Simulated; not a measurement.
# N_Ga in GaN (P6_3mc), charge 0

Wanted: the geometry of N_Ga at charge 0 in GaN (P6_3mc), and the states that it brings. We take a cell of 72 host atoms with 1 Ga taken out and 1 N put in.

Main program and level: unnamed code; plane-wave PAW DFT, r2SCAN and HSE06; relaxation and single points of a defect supercell.

Report form: the programs' logs are mostly left out.

**1. Set-up**

The cell holds 72 atoms: 35 Ga and 37 N. Its edges and angles: a = 9.549 Å, b = 9.549 Å, c = 10.367 Å, α = 90.0°, β = 90.0°, γ = 120.0°. It derives from GaN (space group P6_3mc). Nearest the centre at fractional (0.444, 0.556, 0.500): N34 at 0.00 Å, N43 at 1.95 Å, N11 at 1.95 Å, N35 at 1.95 Å, N40 at 1.95 Å, Ga9 at 3.18 Å, Ga41 at 3.18 Å, Ga45 at 3.18 Å.

Coordinates:

Known beforehand: the electronic dielectric constant, (5.84, 5.84, 6.02), and the static one, (10.10, 10.10, 11.18), computed on the host (DFPT, PBEsol).

The cell's shortest repeat is 9.5 Å.

**2. Relaxation, r2SCAN**

Random displacements of about 0.05 Å break the site symmetry at the start, so that the relaxation can reach a distorted minimum if there is one. Forces are taken at one point at (¼, ¼, ¼).

Contents of q0.relax/input.yaml:

```yaml
crystal:
  lattice:
    - [3.18308641, 0.0, 0.0]
    - [-1.5915432, 2.75663369, 0.0]
    - [0.0, 0.0, 5.18358056]
  atoms:
    - { symbol: Ga, position: [0.666667, 0.333333, 0.499108] }
    - { symbol: Ga, position: [0.333333, 0.666667, 0.999108] }
    - { symbol: "N", position: [0.666667, 0.333333, 0.875892] }
    - { symbol: "N", position: [0.333333, 0.666667, 0.375892] }
  supercell: [3, 3, 2]
  defects: [{ substitution: { at: 33, symbol: "N" } }]
basis:
  ecutwfc: 500
  xc_grid: 2
hamiltonian:
  xc: r2scan
kpoints:
  mp_grid: { grid: [1, 1, 1], shift: [0.25, 0.25, 0.25] }
scf:
  occupations: { method: fixed }
  max_iter: 100
output:
  forces: true
  charged_corrections:
    epsilon: [5.84, 5.84, 6.02]
    static_epsilon: [10.1, 10.1, 11.18]
    defect_position: [0.444444, 0.555556, 0.499554]
relax:
  f_tol: 0.02
  max_steps: 60
  random_displacement: { amplitude: 0.05, seed: 2353 }
checkpoint:
  write: "../q0.relax.run"
  compress: false
  write_wavefunctions: true
  write_every: 100000
```

Launch:

```console
$ dft run input.yaml --threads 32 --pin off --max-ram 84787MiB --backend cuda --events-out ev --progress --plain --runs-dir out --max-vram 78GiB
```

Run time: 12 s. Hardware: 1 × NVIDIA GB200 with 32 threads of Arm Neoverse V2, shared host; peak memory 1.8 GiB; 48 s of CPU time.

Relaxation path:

```
step  energy less that of the first step (eV)  largest force component (eV/Å)
   1                                   0.0000                          1.6770
   2                                  -1.2150                          0.8230
   3                                  -1.8107                          0.9551
   4                                  -1.9550                          0.9848
   5                                  -2.1809                          1.6803
   6                                  -2.2907                          0.7312
   7                                  -2.3420                          0.9130
   8                                  -2.3932                          0.2327
   9                                  -2.4023                          0.2470
  10                                  -2.5302                          0.8676
  11                                  -2.6420                          0.8737
  12                                  -2.6936                          1.5237
  13                                  -2.3210                          3.9955
  14                                  -2.8393                          0.6482
  15                                  -2.8574                          0.0825
  16                                  -2.8569                          0.1811
  17                                  -2.8591                          0.0177
```

Relaxation steps 13, 16 were tried and not accepted.

The atoms that moved most (Å, from the sites as typed, ahead of the random displacement, the mean shift of all atoms taken out):

```
atom      dx      dy      dz  length
 N34  -0.010   0.510  -0.170   0.538
Ga41  -0.002  -0.050  -0.252   0.257
 N43  -0.052  -0.220   0.036   0.229
Ga42  -0.169   0.074   0.081   0.202
Ga66   0.164   0.080   0.083   0.200
 N40   0.000   0.028   0.196   0.198
 N35   0.133  -0.062  -0.077   0.166
 N11  -0.116  -0.052  -0.064   0.142
```

The largest force component ends at 0.0177 eV/Å, within the tolerance of 0.02 eV/Å. The energy fell by 2.86 eV, counted from the randomly displaced start.

Neighbours of N34 at the end:

```
atom  distance (Å)
 N43         1.189
 N11         2.315
 N35         2.352
 N40         2.369
Ga42         2.918
Ga66         2.931
Ga41         2.963
Ga45         3.092
```

Among the atoms that came to bonding distance: N43–N34 1.19 Å (from 1.95).

**3. Single point on the relaxed structure**

Defect states can disperse in a cell of this size, so the energy is taken again at a 2×2×2 shifted mesh, on the relaxed structure. This run also reports how far each state near the gap is spread.

The sampling is now a 2×2×2 shifted mesh.

Contents of q0.semi/input.yaml:

```yaml
crystal:
  checkpoint: "../q0.relax.run"
  host: checkpoint
basis:
  ecutwfc: 500
  xc_grid: 2
hamiltonian:
  xc: r2scan
kpoints:
  mp_grid: { grid: [2, 2, 2], shift: [0.5, 0.5, 0.5] }
scf:
  occupations: { method: fixed }
  max_iter: 100
output:
  forces: true
  charged_corrections:
    epsilon: [5.84, 5.84, 6.02]
    static_epsilon: [10.1, 10.1, 11.18]
    defect_position: [0.444444, 0.555556, 0.499554]
  eigenvalues: true
  eigenstates: { localisation: true }
checkpoint:
  read: "../q0.relax.run"
  write: "../q0.semi.run"
  compress: false
  write_wavefunctions: false
  write_every: 100000
```

It took 2.9 s on 1 × NVIDIA GB200 with 32 threads; peak memory 1.8 GiB; 23 s of CPU time.

Under r2SCAN at a 2×2×2 shifted mesh the largest force component on this structure is 0.22 eV/Å, so it isn't at rest in these settings.

States next to the filling edge at the first k-point, on the run's own zero (eigenstates.tsv). The participation number counts the atoms that a state is spread over, of 72; bands count from 0.

```
spin  band  energy (eV)  occupation  participation  largest share on  share
both   314        8.713        2.00           39.6               N35   0.06
both   315        8.818        2.00           39.3               N35   0.05
both   316        8.912        2.00           41.9               N11   0.05
both   317        9.228        2.00           11.1               N11   0.24
both   318        9.427        2.00           11.6               N35   0.20
both   319        9.978        2.00            7.2               N40   0.22
both   320       11.605        0.00            5.4               N34   0.37
both   321       11.851        0.00            5.1               N34   0.38
both   322       13.164        0.00           65.5              Ga66   0.03
both   323       13.913        0.00           58.0              Ga42   0.03
both   324       13.973        0.00           58.4              Ga66   0.04
```

Under r2SCAN at the first k-point of a 2×2×2 shifted mesh, the highest filled state is spread over 7 of 72 atoms, and the lowest empty one, 1.63 eV above it, is spread over 5 of 72 atoms.

**4. Relaxation, HSE06**

A change of functional changes the forces, most of all where a carrier localises, so the structure is relaxed again under HSE06.

The sampling is now one point at (¼, ¼, ¼).

Contents of q0.hrelax/input.yaml:

```yaml
crystal:
  checkpoint: "../q0.relax.run"
  host: checkpoint
basis:
  ecutwfc: 420
  xc_grid: 2
hamiltonian:
  xc: hse06
kpoints:
  mp_grid: { grid: [1, 1, 1], shift: [0.25, 0.25, 0.25] }
scf:
  occupations: { method: fixed }
  max_iter: 100
output:
  forces: true
  charged_corrections:
    epsilon: [5.84, 5.84, 6.02]
    static_epsilon: [10.1, 10.1, 11.18]
    defect_position: [0.444444, 0.555556, 0.499554]
relax:
  f_tol: 0.03
  max_steps: 40
  escape_saddle: false
checkpoint:
  write: "../q0.hrelax.run"
  compress: false
  write_wavefunctions: true
  write_every: 100000
```

Wall time 38 s (1 × NVIDIA GB200 with 32 threads); peak memory 2.5 GiB; 2.9 min of CPU time.

Step by step:

```
step  energy less that of the first step (eV)  largest force component (eV/Å)
   1                                   0.0000                          1.4174
   2                                  -0.0254                          0.7948
   3                                  -0.0497                          0.1840
   4                                  -0.0267                          0.4299
   5                                  -0.0562                          0.0312
   6                                  -0.0557                          0.0787
   7                                  -0.0565                          0.0463
   8                                  -0.0566                          0.0090
```

Relaxation steps 4, 6 were tried and not accepted.

The atoms that moved most (Å):

```
atom      dx      dy      dz  length
Ga41   0.000   0.001  -0.095   0.095
Ga66   0.044   0.026   0.021   0.056
Ga42  -0.041   0.027   0.020   0.054
 N40   0.000  -0.004   0.032   0.032
Ga38   0.000  -0.013  -0.020   0.024
 N43  -0.001  -0.021   0.005   0.022
 N34  -0.002   0.017  -0.003   0.018
 N47   0.000   0.002   0.016   0.016
```

The largest force component ends at 0.0090 eV/Å, within the tolerance of 0.03 eV/Å. The energy fell by 0.06 eV.

Neighbours of N34 at the end:

```
atom  distance (Å)
 N43         1.151
 N11         2.330
 N35         2.367
 N40         2.408
Ga42         2.951
Ga66         2.968
Ga41         3.040
Ga45         3.092
```

**5. Levels and charges at this geometry**

This run also reports how far each state near the gap is spread.

Contents of q0.hyb/input.yaml:

```yaml
crystal:
  checkpoint: "../q0.hrelax.run"
  host: checkpoint
basis:
  ecutwfc: 420
  xc_grid: 2
hamiltonian:
  xc: hse06
kpoints:
  mp_grid: { grid: [1, 1, 1], shift: [0.25, 0.25, 0.25] }
scf:
  occupations: { method: fixed }
  max_iter: 100
output:
  forces: true
  charged_corrections:
    epsilon: [5.84, 5.84, 6.02]
    static_epsilon: [10.1, 10.1, 11.18]
    defect_position: [0.444444, 0.555556, 0.499554]
  eigenvalues: true
  eigenstates: { localisation: true }
checkpoint:
  read: "../q0.hrelax.run"
  write: "../q0.hyb.run"
  compress: false
  write_wavefunctions: false
  write_every: 100000
```

Wall time 6.6 s (1 × NVIDIA GB200 with 32 threads); peak memory 2.3 GiB.

Under HSE06 at one point at (¼, ¼, ¼), the highest filled state is spread over 7 of 72 atoms, and the lowest empty one, 2.64 eV above it, is spread over 6 of 72 atoms.

**6. What came out**

- charge: 0
- total moment: none, the run has no spin polarisation
- energy gained in the first finished relaxation of this state as set up: 2.86 eV, from the randomly displaced start
- largest displacement from the ideal sites (HSE06): 0.56 Å, counted against the far atoms
- neighbours of N34 (HSE06): N 1.15, N 2.33, N 2.37, N 2.41, Ga 2.95, Ga 2.97 Å
- move of N34 off its site: 0.56 Å
- highest filled state at the first k-point (r2SCAN, 2×2×2 shifted mesh): spread over 7 of 72 atoms
- lowest empty state at the first k-point (r2SCAN, 2×2×2 shifted mesh): 1.63 eV above it, spread over 5 of 72 atoms
- highest filled state at the first k-point (HSE06, one point at (¼, ¼, ¼)): spread over 7 of 72 atoms
- lowest empty state at the first k-point (HSE06, one point at (¼, ¼, ¼)): 2.64 eV above it, spread over 6 of 72 atoms

**Reading.** At charge 0 the cell relaxes by 2.86 eV from its start (a figure that depends in part on that start) in its first finished relaxation; after the last one (HSE06) atoms stand up to 0.56 Å from the ideal sites; at the first k-point (r2SCAN, 2×2×2 shifted mesh) the highest filled state is spread over 7 of 72 atoms and the lowest empty one lies 1.63 eV above it. The energy fell by 2.859 eV from the randomly displaced start; against the sites as typed, N34 ends farthest off, by 0.54 Å, once the mean shift is taken out. Under r2SCAN at a 2×2×2 shifted mesh the largest force component on this structure is 0.22 eV/Å, so it isn't at rest in these settings. Under HSE06, first to last step the energy falls by 0.057 eV; the largest move, 0.10 Å, is that of Ga41. What this leaves open (HSE06 results): one k-point off the zone centre stands for the whole zone.

[Logs are printed without paths, hosts, clocks, repeated set-up lines and the standing remarks that a program may print on its own settings, such as how far it seeks lower states.]

[Hosts, paths, dates, database ids (printed as entryN), source tags and the programs' standing remarks are cut or masked in the printed files.]

[A defect's name tells the site on which it was built; relaxed atoms can leave that site.]

[For some hosts the program warned that the k-mesh of the response run may be too coarse for force constants and the static dielectric constant; such warnings are not shown here.]
